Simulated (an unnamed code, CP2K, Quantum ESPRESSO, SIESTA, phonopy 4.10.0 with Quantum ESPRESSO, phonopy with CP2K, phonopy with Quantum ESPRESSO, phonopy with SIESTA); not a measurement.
## PtS2: heat capacity C_V against temperature, fitted and tested on a withheld row

System: PtS2, 1 Pt and 2 S in the cell, space group P-3m1. Cell as run: a = 3.561, b = 3.561, c = 4.523 Å, angles 90.0, 90.0, 120.0°, 3 atoms.

Method: DFT LDA, plane waves, GBRV ultrasoft pseudopotentials (phonopy 4.10.0 with Quantum ESPRESSO 7.5). Settings shared by all rows: X LDA, P GBRV ultrasoft, cutoff 40 Ry, smearing width 0.002 Ry, 5×5×3 k-mesh, own relaxed cell on, 2×2×2 supercell, displacement 0.01 Å, n displaced cells 3. These are harmonic frequencies at zero temperature: anharmonic shifts and linewidths and thermal expansion are left out. Spin-orbit coupling is left out, which can matter for the heavy elements here. The q mesh stands for a supercell only 7.1 Å across, so branches between the solved wavevectors are rough.

Harmonic thermodynamic functions per atom, summed by phonopy over a mesh off the zone centre; melting is ignored.

The table, with one value held back:

```tsv
temperature (K)	heat capacity C_V (J/mol-atom/K)
0	0.00
50	3.66
100	10.03
200	18.60
300	21.74
400	23.05
500	23.70
600	24.07
700	?
800	24.45
900	24.55
1000	24.62
```

**Question.** Fit the rows given and predict the heat capacity C_V at temperature = 700 K.

**Law.** At high temperature the harmonic heat capacity approaches 3R as C_V = 3R (1 − Θ²/20T² + b/T⁴), a parabola in 1/T², with Θ the second-moment Debye temperature. Only rows above 0.85 × 3R are used. In symbols, C_V = c0 + c1 w + c2 w², w = 10⁴/T², with heat capacity C_V in J/mol-atom/K.

**Fit.** Least squares on 7 rows gives c0 = 24.9419, c1 = -32.2057 and c2 = 30.5126.

```tsv
temperature (K)	w	computed	fit	computed − fit
300	0.11111	21.74	21.740	0.000
400	0.0625	23.05	23.048	0.002
500	0.04	23.70	23.702	-0.002
600	0.027778	24.07	24.071	-0.001
800	0.015625	24.45	24.446	0.004
900	0.012346	24.55	24.549	0.001
1000	0.01	24.62	24.623	-0.003
```

The intercept, 24.94, stands against 3R = 24.94 J/(mol K). From the linear term, Θ = √(−20 × 10⁴ c1 / c0) = 508 K.

**Prediction.** At temperature = 700 K, w = 0.020408, so the law predicts 24.297 J/mol-atom/K. The computed value is 24.30 J/mol-atom/K, within one unit of its last digit of the prediction. The row lies between fitted rows, so this is an interpolation. The miss is of the size of the rounding of the printed values.

Run time: 30 min on 4 threads of AMD EPYC 9R14 (Zen 4), shared host (Quantum ESPRESSO, forces on displaced supercells, LDA, PtS2, 3 atoms in the unit cell, k-mesh 5×5×3, supercell 2×2×2).

[Host names and launcher messages were left out of these logs when they were recorded.]

[Logs are printed without paths, hosts, clocks, repeated set-up lines and the standing remarks that a program may print on its own settings, such as how far it seeks lower states.]

[Hosts, paths, dates, database ids (printed as entryN), source tags and the programs' standing remarks are cut or masked in the printed files.]
